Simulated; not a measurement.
# The substitutional impurity La_Li in LiF (Fm-3m) at charge −1, part 2 of 2

Aim: the structure, spin and electronic states of La_Li in LiF (Fm-3m) with charge −1. The model is a cell of 54 host atoms with 1 Li taken out and 1 La put in.

Plane-wave PAW DFT, PBEsol; relaxation and single points of a defect supercell at fixed charge in a uniform background.

So far: The starting structure; Relaxation, PBEsol.

## (3) Single point on the relaxed structure

Level of this step: plane-wave PAW DFT, PBEsol; single point of a charged defect supercell on the structure relaxed with PBEsol; PAW set soft_1.

Defect states can disperse in a cell of this size, so the energy is taken again at a 2×2×2 shifted mesh, on the relaxed structure. This run also reports how far each state near the gap is spread, and the spin density at the nuclei.

The sampling is now a 2×2×2 shifted mesh.

Input file qm1_M1.point/input.yaml:

```yaml
crystal:
  checkpoint: "../qm1_M1.relax.run"
  host: checkpoint
total_charge: -1
basis:
  ecutwfc: 420
  xc_grid: 2
hamiltonian:
  xc: pbesol
  pseudopotentials: { kind: paw, paw: { folder: soft_1 }, xc_functional: pbe }
kpoints:
  mp_grid: { grid: [2, 2, 2], shift: [0.5, 0.5, 0.5] }
magnetization:
  spin_polarized: true
  initial_magnetization: 1
  spin_locking: { lock_magnetization: hard }
scf:
  occupations: { method: fermi_dirac, width: 0.01 }
  max_iter: 80
output:
  forces: true
  eigenvalues: true
  charged_corrections:
    epsilon: 2.09
    static_epsilon: 9.46
    defect_position: [0.666667, 0.666667, 0.333333]
  eigenstates: { localisation: true }
  populations: true
  efg: {}
checkpoint:
  read: "../qm1_M1.relax.run"
  write: "../qm1_M1.point.run"
  compress: false
  write_wavefunctions: false
  write_every: 100000
```

Run with:

```
$ dft run input.yaml --threads 4 --pin off --max-ram 7536MiB --backend cpu --events-out ev --progress --plain --runs-dir out
```

Numbers of over 12 decimals in the logs are rounded to 6 here.

The program printed:

```text
[...]
crystal.checkpoint: the structure is that of <dir>, a `relax` run, at its step 10: its result, under pbesol at a charge of -1 e; 54 atoms read, 0 with a starting moment; crystal.structure_sha256 for this input is
La: projections on atomic orbitals take those of the free atom [Kr 4d10] 4f0 5s2 5p6 5d1 6s2, of charge +0.00 (hamiltonian.pseudopotentials.projection_atoms); the dataset's partial waves leave at most 1.9e-5 of an orbital's norm unspanned inside its sphere
La: output.efg is read without spin–orbit coupling, which moves field gradients at and beside such atoms by some per cent and up to a factor of two; PAW files take it under magnetization.noncollinear and magnetization.spin_orbit
[...]
Crystal: 54 atoms, lattice volume = 434.138 Å³
Basis set: ecut = 420 eV, 8441 PW (Γ), exchange–correlation on 120×120×120 points (8 copies of the dense FFT grid, shifted against one another)
Bands: 194, of which v1, the nominal top of the filled ones, is band 140 counted from 1 (139 counted from 0)
Symmetry: 1 space group operations
[...]
k-points: 4 of 8 (time reversal used)
[...]
Stability of the state it starts from, as read at its close in the collinear treatment: not read negative (Ritz values of 1 − χ₀K, real part plus size of imaginary part, from 0.36 to 0.58, by its mixing steps under no symmetry); [...]
Starting moments: Σ|m| = 1 μB on 54 of 54 sites; this step starts from the density that it was given
[...]
iter 1 solved again at ethr=3.01e-6 eV; its pass at ethr=3.10e-3 eV (dr2=8.41e-3 eV) is discarded
[...]
SCF iter  10: F=-33117.246457 eV  HF=-33117.246457 eV  |F-HF|=0.00e0  |Δ(HF+E_count)|=   2.82e-9  Δρ=3.04e-7 (↑3.04e-7 ↓3.01e-7)  dr2=1.01e-9  dr2_m=1.29e-10  M=1.000 μB ∫|m|=2.211 μB  ethr=7.05e-12  ⟨swp⟩=3.4  Hψ=3946  notcnv=0
SCF 1 converged in 10 iterations: F = -33117.246457 eV  dr2 = 1.01e-9
[...]
SCF converged after 10 iterations
[...]
Magnetization: 1.0000 μB (140.0000 up, 139.0000 down)
Absolute magnetization: 2.2143 μB (∫|ρ↑−ρ↓|, with the PAW one-centre terms)
[...]
Per-site moments (μB) at R_I (Å): [(-1.829991708761295e-5, 0.718373), (6.612587910184718e-5, 0.803023), (0.000288765, 0.802306), [... 51 left out ...]
Free energy (F): -33117.246457 eV
[...]
Internal energy: -33117.246457 eV  (E = F + TS)
E sigma→0 (E₀):  -33117.246457 eV
Fermi energy:    10.521103 (↑ 10.520946, ↓ 10.573480) eV
[...]
--- Forces (eV/Å), atoms counted from 1 ---
  atom   1  Li     0.00372854     0.00178599    -0.02080754
  atom   2  F     -0.00705335    -0.00834575     0.00835574
  [... 12 atoms left out ...]
  atom  15  Li    -0.00022847    -0.02398663    -0.01519689
  [... 12 atoms left out ...]
  atom  28  F     -0.00045933     0.00542712    -0.09482555
  [... 3 atoms left out ...]
  atom  32  F      0.04665651    -0.05993738    -0.00812678
  [... 1 atom left out ...]
  atom  34  F      0.04465636    -0.05867521     0.01087874
  [... 4 atoms left out ...]
  atom  39  Li    -0.02623445    -0.00244056    -0.01840043
  [... 4 atoms left out ...]
  atom  44  F     -0.04439213     0.05236434    -0.01033817
  atom  45  Li     0.02746791     0.00015672     0.01716825
  atom  46  F     -0.04997792     0.05888951     0.00265036
  [... 3 atoms left out ...]
  atom  50  F     -0.00511817    -0.00612610     0.09508218
  atom  51  La    -0.00052197    -0.00075336    -0.00385005
  [... 3 atoms left out ...]
  max |Σ_I F_I| component: 4.65e-6 eV/Å
--- PAW observables at the nuclei: V_zz in 10²¹ V/m², potentials from the cell's mean, atoms counted from 1 ---
  [... 28 lines on atoms farther from the defect left out ...]
  atom  15  Li V_zz =    +0.048830   η = 0.4696   by run symmetry: allowed
            electrostatic potential = -167.620071 V   contact ρ = 93.030799 e/Å³   contact ρ_s (e/Å³): all electrons +0.199609, valence +0.198782
  [... 24 lines on atoms farther from the defect left out ...]
  atom  28  F  V_zz =    -1.948444   η = 0.4571   by run symmetry: allowed
[...]
atom  32  F  V_zz =    -1.963566   η = 0.4931   by run symmetry: allowed
[...]
atom  34  F  V_zz =    -1.682390   η = 0.8464   by run symmetry: allowed
[...]
atom  39  Li V_zz =    +0.054749   η = 0.9464   by run symmetry: allowed
[...]
atom  44  F  V_zz =    -1.707968   η = 0.8917   by run symmetry: allowed
[...]
atom  45  Li V_zz =    +0.060146   η = 0.9344   by run symmetry: allowed
[...]
atom  46  F  V_zz =    -1.961146   η = 0.5159   by run symmetry: allowed
[...]
atom  50  F  V_zz =    -1.896551   η = 0.4471   by run symmetry: allowed
[...]
atom  51  La V_zz =   -13.557897   η = 0.1927   by run symmetry: allowed
[...]
--- Charged-cell corrections in eV (Makov–Payne, q = -1.000 e, ε = 2.090 of the electrons, 9.460 with the ions) ---
[...]
E_corr1          = +1.314032  (monopole, q²α_M/2εL)
  F Makov-Payne    = n/a  (the rows are of the electrons' constant alone; dft place-levels tells what screens the charge)
[...]
--- Band table (eV; the first three rows and the last of 8) ---
[...]
[... further k-points left out ...]
--- Löwdin populations: 54 sites ---
  site symbol       q [e]    m [muB]
     0     Li      2.2219     0.0003
     1      F      7.7221    -0.0001
  [... 12 atoms left out ...]
    14     Li      2.2292     0.0265
  [... 12 atoms left out ...]
    27      F      7.6004     0.0139
  [... 3 atoms left out ...]
    31      F      7.6023     0.0126
  [... 1 atom left out ...]
    33      F      7.6072     0.0033
  [... 4 atoms left out ...]
    38     Li      2.2323    -0.0035
  [... 4 atoms left out ...]
    43      F      7.6087     0.0034
    44     Li      2.2337    -0.0024
    45      F      7.6025     0.0123
  [... 3 atoms left out ...]
    49      F      7.6004     0.0136
    50     La     11.6862     0.8074
  [... 3 atoms left out ...]
  spilling = 0.006116 (of n_electrons = 279.000000)
```

Elapsed: 84 s, on 4 threads of Arm Neoverse V1, shared host; peak memory 2 GiB; 5.1 min of CPU time.

Under PBEsol at a 2×2×2 shifted mesh the largest force component on this structure is 0.10 eV/Å.

States next to the filling edge at the first k-point, on the run's own zero (eigenstates.tsv). The participation number counts the atoms that a state is spread over, of 54; bands count from 0.

| spin | band | energy (eV) | occupation | participation | largest share on | share |
| --- | --- | --- | --- | --- | --- | --- |
| down | 133 | 2.011 | 1.00 | 15.6 | F18 | 0.12 |
| down | 134 | 2.050 | 1.00 | 11.1 | F12 | 0.15 |
| down | 135 | 2.076 | 1.00 | 13.9 | F48 | 0.13 |
| down | 136 | 2.286 | 1.00 | 8.3 | F36 | 0.15 |
| down | 137 | 2.408 | 1.00 | 13.5 | F28 | 0.12 |
| down | 138 | 10.038 | 1.00 | 8.0 | La51 | 0.30 |
| down | 139 | 11.047 | 0.00 | 10.4 | La51 | 0.27 |
| down | 140 | 11.167 | 0.00 | 5.9 | La51 | 0.39 |
| down | 141 | 11.321 | 0.00 | 2.1 | La51 | 0.68 |
| down | 142 | 11.464 | 0.00 | 14.7 | La51 | 0.23 |
| down | 143 | 11.552 | 0.00 | 1.3 | La51 | 0.86 |
| up | 134 | 2.035 | 1.00 | 11.7 | F12 | 0.14 |
| up | 135 | 2.062 | 1.00 | 15.1 | F36 | 0.11 |
| up | 136 | 2.276 | 1.00 | 8.3 | F36 | 0.15 |
| up | 137 | 2.389 | 1.00 | 13.5 | F34 | 0.11 |
| up | 138 | 9.827 | 1.00 | 8.5 | La51 | 0.29 |
| up | 139 | 10.111 | 1.00 | 5.8 | La51 | 0.39 |
| up | 140 | 10.911 | 0.00 | 7.7 | La51 | 0.33 |
| up | 141 | 11.197 | 0.00 | 1.7 | La51 | 0.75 |
| up | 142 | 11.293 | 0.00 | 5.0 | La51 | 0.44 |
| up | 143 | 11.434 | 0.00 | 1.9 | La51 | 0.72 |
| up | 144 | 11.475 | 0.00 | 1.3 | La51 | 0.89 |

Under PBEsol at the first k-point of a 2×2×2 shifted mesh, the highest filled state is spin up, spread over 6 of 54 atoms, and the lowest empty one, 0.80 eV above it, is spin up, spread over 8 of 54 atoms.

Löwdin populations of the atoms near the centre, and their excess over far atoms of the same element, which can also hold differences between inequivalent host sites (the log counts sites from 0):

| atom | distance from the centre (Å) | electrons | excess |
| --- | --- | --- | --- |
| La51 | 0.01 | 11.686 | - |
| F50 | 2.37 | 7.600 | -0.122 |
| F46 | 2.38 | 7.602 | -0.120 |
| F28 | 2.38 | 7.600 | -0.122 |
| F32 | 2.38 | 7.602 | -0.120 |
| F44 | 2.39 | 7.609 | -0.113 |
| F34 | 2.40 | 7.607 | -0.115 |
| Li15 | 2.89 | 2.229 | 0.006 |

The largest moments in the atoms' spheres: La51 0.15, Li33 0.03, Li15 0.02, F28 0.02, F50 0.02, F32 0.02 μB.

From the caveats of place-levels on the PBEsol run of this state at a 2×2×2 shifted mesh, each cut to its opening words:

- charge −1 (1 μB): its alignment with the host at atomic sites is doubtful: the cell is too small to show whether the defect's potential has decayed: take a larger one

## (4) Results

| Item | Value |
| --- | --- |
| charge | −1 |
| total moment | 1.00 μB, locked in the input |
| energy gained in the first finished relaxation of this state as set up | 9.33 eV, from the randomly displaced start |
| largest displacement from the ideal sites | 0.48 Å |
| neighbours of La51 | F 2.38, F 2.38, F 2.38, F 2.38, F 2.39, F 2.40 Å |
| correction by place-levels, image charge and alignment (PBEsol) | -0.57 eV |
| move of La51 off its site | 0.01 Å |
| highest filled state at the first k-point | spin up, spread over 6 of 54 atoms |
| lowest empty state at the first k-point | 0.80 eV above it, spin up, spread over 8 of 54 atoms |

In words: At charge −1 the cell relaxes by 9.33 eV from its start (a figure that depends in part on that start) in its first finished relaxation; after the last one (PBEsol) atoms stand up to 0.48 Å from the ideal sites; at the first k-point the highest filled state is spread over 6 of 54 atoms and the lowest empty one lies 0.80 eV above it. place-levels (PBEsol) holds charge −1 at 1 μB, and puts (0/−1) at 8.86 eV above the valence top, with a gap of 9.06 eV. The energy fell by 9.329 eV from the randomly displaced start; against the sites as typed, F34 ends farthest off, by 0.48 Å, once the mean shift is taken out. Against a neutral run at the same places, place-levels reads the difference in charge as narrow (1.19 Å where it is widest against the cell, wide from 1.20 Å); the carrier so read can be that of either run. Keep in mind: the images are only 8.5 Å apart; PBEsol makes the gap too small and tends to spread out bound carriers; spin–orbit coupling, which can matter with heavy atoms, is left out.

[Logs are printed without paths, hosts, clocks, repeated set-up lines and the standing remarks that a program may print on its own settings, such as how far it seeks lower states.]

[Hosts, paths, dates, database ids (printed as entryN), source tags and the programs' standing remarks are cut or masked in the printed files.]

[A defect's name tells the site on which it was built; relaxed atoms can leave that site.]

[For some hosts the program warned that the k-mesh of the response run may be too coarse for force constants and the static dielectric constant; such warnings are not shown here.]
